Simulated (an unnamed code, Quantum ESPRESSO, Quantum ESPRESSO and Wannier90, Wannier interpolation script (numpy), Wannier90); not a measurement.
# Berry curvature and Hall response of CoH

Aim: the intrinsic anomalous Hall and Nernst conductivities of CoH, and how far they are converged.

Calculated with Quantum ESPRESSO and Wannier90; PBEsol, plane waves, spinors with spin–orbit coupling; Wannier interpolation.

## (1) Set-up

The structure is cubic, space group Fm-3m (No. 225). Conventional cell: a = 3.686 Å, b = 3.686 Å, c = 3.686 Å, α = 90.00°, β = 90.00°, γ = 90.00°. Co has 6 H at 1.84 Å nearest. Nearest to H lie 6 Co at 1.84 Å. Farther neighbours are not listed.

Structure file:

```cif
data_structure
_symmetry_space_group_name_H-M 'Fm-3m'
_symmetry_Int_Tables_number 225
_cell_length_a 3.6859
_cell_length_b 3.6859
_cell_length_c 3.6859
_cell_angle_alpha 90.000
_cell_angle_beta 90.000
_cell_angle_gamma 90.000
_cell_volume 50.08
loop_
_atom_site_label
_atom_site_type_symbol
_atom_site_symmetry_multiplicity
_atom_site_Wyckoff_symbol
_atom_site_fract_x
_atom_site_fract_y
_atom_site_fract_z
_atom_site_occupancy
Co1 Co 4 a 0.00000 0.00000 0.00000 1
H1 H 4 b 0.50000 0.00000 0.00000 1
```

The cell is taken from the Materials Project. The cell comes from a database of computed structures and need not be a phase that has been made.

## (2) SCF on spinors

Without spin–orbit coupling the anomalous Hall conductivity of a collinear magnet vanishes, so the run uses two-component states. It also sets the energy scale for the windows of the Wannier step. With the coupling on, the direction of the moments lowers the symmetry and decides which components may be finite.

Starting order: parallel moments, majority spin along (0.00, 0.00, 1.00).

Contents of scf.in:

```
&control
  calculation = 'scf', prefix = 'w', outdir = './tmp', pseudo_dir = './pseudo'
/
&system
  ibrav = 0, nat = 2, ntyp = 2
  ecutwfc = 82
  occupations = 'smearing', smearing = 'fd', degauss = 0.003675
  nbnd = 31
  noncolin = .true., lspinorb = .true.
  starting_magnetization(1) = 0.176, angle1(1) = 0.0000, angle2(1) = 0.0000
/
&electrons
  conv_thr = 1e-09, mixing_beta = 0.4, mixing_mode = 'plain', electron_maxstep = 100
/
CELL_PARAMETERS angstrom
 0.00000000 1.84296171 1.84296171
 1.84296171 0.00000000 1.84296171
 1.84296171 1.84296171 0.00000000
ATOMIC_SPECIES
 Co 1.0 Co.upf
 H 1.0 H.upf
ATOMIC_POSITIONS crystal
 Co 0.00000000 0.00000000 0.00000000
 H 0.50000000 0.50000000 0.50000000
K_POINTS automatic
 10 10 10 0 0 0
```

The run is started by

```sh
$ OMP_NUM_THREADS=1 mpirun -n 2 pw.x -nk 2 -in scf.in > scf.out
```

The program printed:

```text
[excerpt: banner, timings and solver notes left out]
Program PWSCF v.7.5 starts
     bravais-lattice index     =            0
     lattice parameter (alat)  =       4.9253  a.u.
     unit-cell volume          =      84.4842 (a.u.)^3
     number of atoms/cell      =            2
     number of atomic types    =            2
     number of electrons       =        18.00
     number of Kohn-Sham states=           31
     kinetic-energy cutoff     =      82.0000  Ry
     charge density cutoff     =     328.0000  Ry
     scf convergence threshold =      1.0E-09
     mixing beta               =       0.4000
     number of iterations used =            8  plain     mixing
     Exchange-correlation= PBESOL
                           (   1   4  10   8   0   0   0)
     Noncollinear calculation with spin-orbit
     celldm(1)=   4.925272  celldm(2)=   0.000000  celldm(3)=   0.000000
     celldm(4)=   0.000000  celldm(5)=   0.000000  celldm(6)=   0.000000
     crystal axes: (cart. coord. in units of alat)
               a(1) = (   0.000000   0.707107   0.707107 )
               a(2) = (   0.707107   0.000000   0.707107 )
               a(3) = (   0.707107   0.707107   0.000000 )
     reciprocal axes: (cart. coord. in units 2 pi/alat)
               b(1) = ( -0.707107  0.707107  0.707107 )
               b(2) = (  0.707107 -0.707107  0.707107 )
               b(3) = (  0.707107  0.707107 -0.707107 )
     PseudoPot. # 1 for Co read from file:
     ./pseudo/Co.upf
     Pseudo is Norm-conserving + core correction, Zval = 17.0
     Generated using ONCVPSP code by D. R. Hamann
     PseudoPot. # 2 for H  read from file:
     ./pseudo/H.upf
     Pseudo is Norm-conserving, Zval =  1.0
     Generated using ONCVPSP code by D. R. Hamann
     atomic species   valence    mass     pseudopotential
     Co               17.00     1.00000     Co( 1.00)
     H                 1.00     1.00000     H ( 1.00)
     16 Sym. Ops., with inversion, found
   Cartesian axes
     site n.     atom                  positions (alat units)
         1        Co     tau(   1) = (   0.0000000   0.0000000   0.0000000  )
         2        H      tau(   2) = (   0.7071068   0.7071068   0.7071068  )
     number of k points=   102  Fermi-Dirac smearing, width (Ry)=  0.0037
     Number of k-points >= 100: set verbosity='high' to print them.
     Dense  grid:     8441 G-vectors     FFT dimensions: (  30,  30,  30)
     Estimated max dynamical RAM per process >      81.05 MB
[... cut ...]
     estimated scf accuracy    <          2.4E-09 Ry
     total magnetization       =     0.00     0.00     1.21 Bohr mag/cell
     absolute magnetization    =     1.33 Bohr mag/cell
     iteration # 11     ecut=    82.00 Ry     beta= 0.40
 ==============================================================================
     atom number    1 relative position :    0.0000   0.0000   0.0000
     charge :    13.994262  (integrated on a sphere of radius 0.292)
     magnetization :          0.000000    0.000000    1.197439
     magnetization/charge:    0.000000    0.000000    0.085566
     polar coord.: r, theta, phi [deg] :     1.197439    0.000000  360.000000
 ==============================================================================
 ==============================================================================
     atom number    2 relative position :    0.7071   0.7071   0.7071
     charge :     1.160734  (integrated on a sphere of radius 0.292)
     magnetization :          0.000000    0.000000   -0.019589
     magnetization/charge:    0.000000    0.000000   -0.016877
     polar coord.: r, theta, phi [deg] :     0.019589  180.000000  360.000000
 ==============================================================================
     End of self-consistent calculation
     Number of k-points >= 100: set verbosity='high' to print the bands.
     the Fermi energy is    18.0591 ev
!    total energy              =    -306.77037735 Ry
     estimated scf accuracy    <          1.6E-10 Ry
     smearing contrib. (-TS)   =      -0.00068681 Ry
     internal energy E=F+TS    =    -306.76969054 Ry
     The total energy is F=E-TS. E is the sum of the following terms:
     one-electron contribution =    -133.07982280 Ry
     hartree contribution      =      78.92927002 Ry
     xc contribution           =     -56.41163932 Ry
     ewald contribution        =    -196.20749844 Ry
     total magnetization       =     0.00     0.00     1.21 Bohr mag/cell
     absolute magnetization    =     1.33 Bohr mag/cell
     convergence has been achieved in  11 iterations
     XML data file, charge density, pseudopotentials, collected wavefunctions
     Called by init_run:
     Called by electrons:
     Called by c_bands:
     Called by *egterg:
     Called by h_psi:
                                        0.00s GPU  (    2109 calls)
     General routines
     Parallel routines
=------------------------------------------------------------------------------=
   JOB DONE.
=------------------------------------------------------------------------------=
=------------------------------------------------------------------------------=
   JOB DONE.
=------------------------------------------------------------------------------=
```

Run time: 34 s. Hardware: 2 MPI ranks of Intel Xeon 6975P-C (Granite Rapids), shared host; 67 s of CPU time.

This step gave:

```
Fermi energy           : 18.06 eV
magnetization          : 0, 0, 1.21 μB
absolute magnetization : 1.33 μB
```

Spin moment in the sphere by atom:

```csv
atom,x (μB),y (μB),z (μB),size
Co1,0.00,0.00,1.20,1.20
H2,0.00,0.00,-0.02,0.02
```

The run ends ferromagnetic, in the typed pattern.

## (3) Reference path

A path that lies mostly off the mesh serves as the test of the interpolation.

Contents of bands.in:

```
&control
  calculation = 'bands', prefix = 'w', outdir = './tmp', pseudo_dir = './pseudo', verbosity = 'low'
/
&system
  ibrav = 0, nat = 2, ntyp = 2
  ecutwfc = 82
  occupations = 'smearing', smearing = 'fd', degauss = 0.003675
  nbnd = 31
  noncolin = .true., lspinorb = .true.
  starting_magnetization(1) = 0.176, angle1(1) = 0.0000, angle2(1) = 0.0000
/
&electrons
  conv_thr = 1e-09, mixing_beta = 0.4, mixing_mode = 'plain', electron_maxstep = 100, diago_full_acc = .true.
/
CELL_PARAMETERS angstrom
 0.00000000 1.84296171 1.84296171
 1.84296171 0.00000000 1.84296171
 1.84296171 1.84296171 0.00000000
ATOMIC_SPECIES
 Co 1.0 Co.upf
 H 1.0 H.upf
ATOMIC_POSITIONS crystal
 Co 0.00000000 0.00000000 0.00000000
 H 0.50000000 0.50000000 0.50000000
K_POINTS crystal_b
6
 0.00000000 0.00000000 0.00000000 10
 0.50000000 0.00000000 0.50000000 10
 0.62500000 0.25000000 0.62500000 10
 0.37500000 0.37500000 0.75000000 10
 0.00000000 0.00000000 0.00000000 10
 0.50000000 0.50000000 0.50000000 10
```

The run is started by

```sh
$ OMP_NUM_THREADS=1 mpirun -n 2 pw.x -nk 2 -in bands.in > bands.out
```

The program printed:

```text
[excerpt: banner, timings and solver notes left out]
[banner, memory and clock lines left out]
     bravais-lattice index     =            0
     lattice parameter (alat)  =       4.9253  a.u.
     unit-cell volume          =      84.4842 (a.u.)^3
     number of atoms/cell      =            2
     number of atomic types    =            2
     number of electrons       =        18.00
     number of Kohn-Sham states=           31
     kinetic-energy cutoff     =      82.0000  Ry
     charge density cutoff     =     328.0000  Ry
     Exchange-correlation= PBESOL
[...]
The potential is recalculated from file :
     ./tmp/w.save/charge-density
     Starting wfcs are   22 randomized atomic wfcs +    9 random wfcs
     Band Structure Calculation
MPI_ABORT was invoked on rank 1 in communicator MPI_COMM_WORLD
  Errorcode: 120
NOTE: invoking MPI_ABORT causes Open MPI to kill all MPI processes.
You may or may not see output from other processes, depending on
exactly when Open MPI kills them.
"abort". This may have caused other processes in the application to be
terminated by signals sent by prterun (as reported here).
"abort". This may have caused other processes in the application to be
terminated by signals sent by prterun (as reported here).
```

Run time: 10 s. Hardware: 2 MPI ranks.

The run ended with an error.

## (4) States on the Wannier mesh

This interface needs every point of a uniform mesh, without symmetry, and many empty states for the outer window.

Contents of nscf.in:

```
&control
  calculation = 'nscf', prefix = 'w', outdir = './tmp', pseudo_dir = './pseudo', verbosity = 'low'
/
&system
  ibrav = 0, nat = 2, ntyp = 2
  ecutwfc = 82
  occupations = 'smearing', smearing = 'fd', degauss = 0.003675
  nbnd = 50
  noncolin = .true., lspinorb = .true.
  starting_magnetization(1) = 0.176, angle1(1) = 0.0000, angle2(1) = 0.0000
  nosym = .true., noinv = .true.
/
&electrons
  conv_thr = 1e-09, mixing_beta = 0.4, mixing_mode = 'plain', electron_maxstep = 100, diago_full_acc = .true.
/
CELL_PARAMETERS angstrom
 0.00000000 1.84296171 1.84296171
 1.84296171 0.00000000 1.84296171
 1.84296171 1.84296171 0.00000000
ATOMIC_SPECIES
 Co 1.0 Co.upf
 H 1.0 H.upf
ATOMIC_POSITIONS crystal
 Co 0.00000000 0.00000000 0.00000000
 H 0.50000000 0.50000000 0.50000000
K_POINTS crystal
216
 0.0000000000 0.0000000000 0.0000000000 0.00462963
 0.0000000000 0.0000000000 0.1666666667 0.00462963
 0.0000000000 0.0000000000 0.3333333333 0.00462963
 ... (the rest of the uniform mesh)
```

The run is started by

```sh
$ OMP_NUM_THREADS=1 mpirun -n 2 pw.x -nk 2 -in nscf.in > nscf.out
```

The program printed:

```text
[excerpt: banner, timings and solver notes left out]
[banner, memory and clock lines left out]
     bravais-lattice index     =            0
     lattice parameter (alat)  =       4.9253  a.u.
     unit-cell volume          =      84.4842 (a.u.)^3
     number of atoms/cell      =            2
     number of atomic types    =            2
     number of electrons       =        18.00
     number of Kohn-Sham states=           50
     kinetic-energy cutoff     =      82.0000  Ry
     charge density cutoff     =     328.0000  Ry
[...]
new r_m :   0.2917 (alat units)  1.4366 (a.u.) for type    2
     The potential is recalculated from file :
     ./tmp/w.save/charge-density
     Starting wfcs are   22 randomized atomic wfcs +   28 random wfcs
     Band Structure Calculation
     End of band structure calculation
     Number of k-points >= 100: set verbosity='high' to print the bands.
     the Fermi energy is    18.0508 ev
     (compare with:    18.0591 eV, computed in scf)
     XML data file, pseudopotentials, collected wavefunctions
                                        0.00s GPU  (    2989 calls)
                                        0.00s GPU  (    2989 calls)
```

Run time: 65 s. Hardware: 2 MPI ranks.

## (5) Overlaps, projections and spin matrices

Overlaps between neighbouring points give spreads and the position operator; the spin matrices serve the spin current.

Contents of pw2wan.in:

```
&inputpp
  outdir = './tmp', prefix = 'w', seedname = 'w'
  write_mmn = .true., write_amn = .true., write_spn = .true., spn_formatted = .true.
/
```

The run is started by

```sh
$ OMP_NUM_THREADS=1 mpirun -n 2 pw2wannier90.x -in pw2wan.in > pw2wannier90.out
```

The program printed:

```text
[excerpt: banner, timings and solver notes left out]
[banner, memory and clock lines left out]
     Reading nscf_save data
     ./tmp/w.save/
     IMPORTANT: XC functional enforced from input :
     Exchange-correlation= PBESOL
                           (   1   4  10   8   0   0   0)
     Any further DFT definition will be discarded
     Please, verify this is what you really want
     Reading collected, re-writing distributed wavefunctions
      Spin CASE ( non-collinear )
  Wannier mode is: standalone
  -----------------
  *** Reading nnkp
  -----------------
[...]
0.000000    0.000000    0.000000  1  1  1    1.000000
[... cut ...]
  *** Compute  A projections
  Number of local k points =      216
  AMN calculated
  ---------------
  *** Compute  M
  ---------------
  Number of local k points =      216
  MMN calculated
  ------------------
  *** Compute  Spin
  ------------------
  Number of local k points =      216
  SPIN calculated
  *** Orbital terms are not computed
  *** SHC terms are not computed
  ----------------
  *** Write bands
  ----------------
  *** Plot info is not printed
  *** Parity info is not printed
  ------------
  *** Stop pp
  ------------
     Internal routines:
     Internal routines:
```

Run time: 22 s. Hardware: 2 MPI ranks; 43 s of CPU time.

## (6) Subspace and localisation

Wannier90 first disentangles the subspace, then fixes the gauge.

Contents of w.win:

```
num_wann = 20
num_bands = 42
exclude_bands = 1-8
dis_win_max = 69.03
dis_froz_max = 21.06
dis_num_iter = 200
dis_conv_tol = 1e-7
dis_mix_ratio = 0.8
num_iter = 200
conv_tol = 1e-6
conv_window = 4
num_print_cycles = 50
guiding_centres = true
spinors = true
spn_formatted = true
write_u_matrices = true
begin projections
f=0.000000,0.000000,0.000000:s;p;d
f=0.500000,0.500000,0.500000:s
end projections
begin unit_cell_cart
ang
 0.00000000 1.84296171 1.84296171
 1.84296171 0.00000000 1.84296171
 1.84296171 1.84296171 0.00000000
end unit_cell_cart
begin atoms_frac
Co 0.00000000 0.00000000 0.00000000
H 0.50000000 0.50000000 0.50000000
end atoms_frac
mp_grid = 6 6 6
begin kpoints
 0.0000000000 0.0000000000 0.0000000000
 0.0000000000 0.0000000000 0.1666666667
 0.0000000000 0.0000000000 0.3333333333
 ... (the rest of the uniform mesh)
end kpoints
```

The run is started by

```sh
$ OMP_NUM_THREADS=1 mpirun -n 2 wannier90.x w > wannier90.out
```

The program printed:

```text
[excerpt: banners, tables of k-points and intermediate centres left out]
                                    SYSTEM
                                    ------
                              Lattice Vectors (Ang)
                    a_1     0.000000   1.842962   1.842962
                    a_2     1.842962   0.000000   1.842962
                    a_3     1.842962   1.842962   0.000000
                   Unit Cell Volume:      12.51927  (Ang^3)
                        Reciprocal-Space Vectors (Ang^-1)
                    b_1    -1.704643   1.704643   1.704643
                    b_2     1.704643  -1.704643   1.704643
                    b_3     1.704643   1.704643  -1.704643
 *----------------------------------------------------------------------------*
 |   Site       Fractional Coordinate          Cartesian Coordinate (Ang)     |
 +----------------------------------------------------------------------------+
 | co   1   0.00000   0.00000   0.00000   |    0.00000   0.00000   0.00000    |
 | h    1   0.50000   0.50000   0.50000   |    1.84296   1.84296   1.84296    |
 *----------------------------------------------------------------------------*
                                ------------
                                K-POINT GRID
                                ------------
             Grid size =  6 x  6 x  6      Total points =  216
 *---------------------------------- MAIN ------------------------------------*
 |  Number of Wannier Functions               :                20             |
 |  Number of Objective Wannier Functions     :                20             |
 |  Number of input Bloch states              :                42             |
[... cut ...]
             <<< Disentanglement convergence criteria satisfied >>>
        Final Omega_I    10.00438615 (Ang^2)
 +----------------------------------------------------------------------------+
 Writing checkpoint file w.chk... done
 *------------------------------- WANNIERISE ---------------------------------*
[... further iterations ...]
 +--------------------------------------------------------------------+<-- CONV
 Initial State
      0     0.180E+02     0.0000000000       17.9515932936       3.11  <-- CONV
      1    -0.177E+01     0.3697150029       16.1840333602       3.16  <-- CONV
             <<<     Delta < 1.000E-06  over  4 iterations     >>>
             <<< Wannierisation convergence criteria satisfied >>>
 Final State
  WF centre and spread    1  ( -0.000000, -0.000000,  0.000000 )     1.20058097
  WF centre and spread    2  ( -0.000000,  0.000000, -0.000000 )     1.22190301
  WF centre and spread    3  ( -0.000000,  0.000000, -0.000000 )     1.34356553
  WF centre and spread    4  ( -0.000000, -0.000000,  0.000000 )     1.36654657
  WF centre and spread    5  (  0.000000, -0.000000,  0.000000 )     1.34356025
  WF centre and spread    6  (  0.000000,  0.000000,  0.000000 )     1.36655520
  WF centre and spread    7  (  0.000000,  0.000000, -0.000000 )     1.34356025
  WF centre and spread    8  ( -0.000000, -0.000000, -0.000000 )     1.36655520
  WF centre and spread    9  ( -0.000000, -0.000000,  0.000000 )     0.44566076
  WF centre and spread   10  ( -0.000000,  0.000000, -0.000000 )     0.46514421
  WF centre and spread   11  (  0.000000,  0.000000, -0.000000 )     0.45974609
  WF centre and spread   12  (  0.000000, -0.000000,  0.000000 )     0.48478834
  WF centre and spread   13  (  0.000000, -0.000000,  0.000000 )     0.45974609
  WF centre and spread   14  ( -0.000000, -0.000000,  0.000000 )     0.48478834
  WF centre and spread   15  ( -0.000000, -0.000000,  0.000000 )     0.44565782
  WF centre and spread   16  ( -0.000000,  0.000000,  0.000000 )     0.46514224
  WF centre and spread   17  ( -0.000000,  0.000000, -0.000000 )     0.45973967
  WF centre and spread   18  (  0.000000, -0.000000,  0.000000 )     0.48479049
  WF centre and spread   19  (  1.842962,  1.842962,  1.842962 )     0.41522671
  WF centre and spread   20  (  1.842962,  1.842962,  1.842962 )     0.41683224
  Sum of centres and spreads (  3.685923,  3.685923,  3.685923 )    16.04008995
         Spreads (Ang^2)       Omega I      =    10.004386145
        ================       Omega D      =     0.000002278
                               Omega OD     =     6.035701520
    Final Spread (Ang^2)       Omega Total  =    16.040089943
 Writing checkpoint file w.chk... done
 *---------------------------------------------------------------------------*
 |                               PLOTTING                                    |
 *---------------------------------------------------------------------------*
 *===========================================================================*
 *===========================================================================*
 All done: wannier90 exiting
```

Hardware: 2 MPI ranks.

Read from the output:

```
gauge-invariant spread : 10.00 Å²
diagonal spread        : 2.28e-6 Å²
off-diagonal spread    : 6.036 Å²
total spread           : 16.04 Å²
```

[end of part 1 of 2]

[Logs and program files are shortened in this print: banners, set-up blocks, solver, clock and traceback lines can be left out without a mark of their own.]

[Logs are printed without paths, hosts, clocks, repeated set-up lines and the standing remarks that a program may print on its own settings, such as how far it seeks lower states.]

[Hosts, paths, dates, database ids (printed as entryN), source tags and the programs' standing remarks are cut or masked in the printed files.]

[Where a cell is said to come from a database of computed structures, the database is the Materials Project.]

[Lattice constants of own cells that a recipe calls measured were typed without a cited source.]
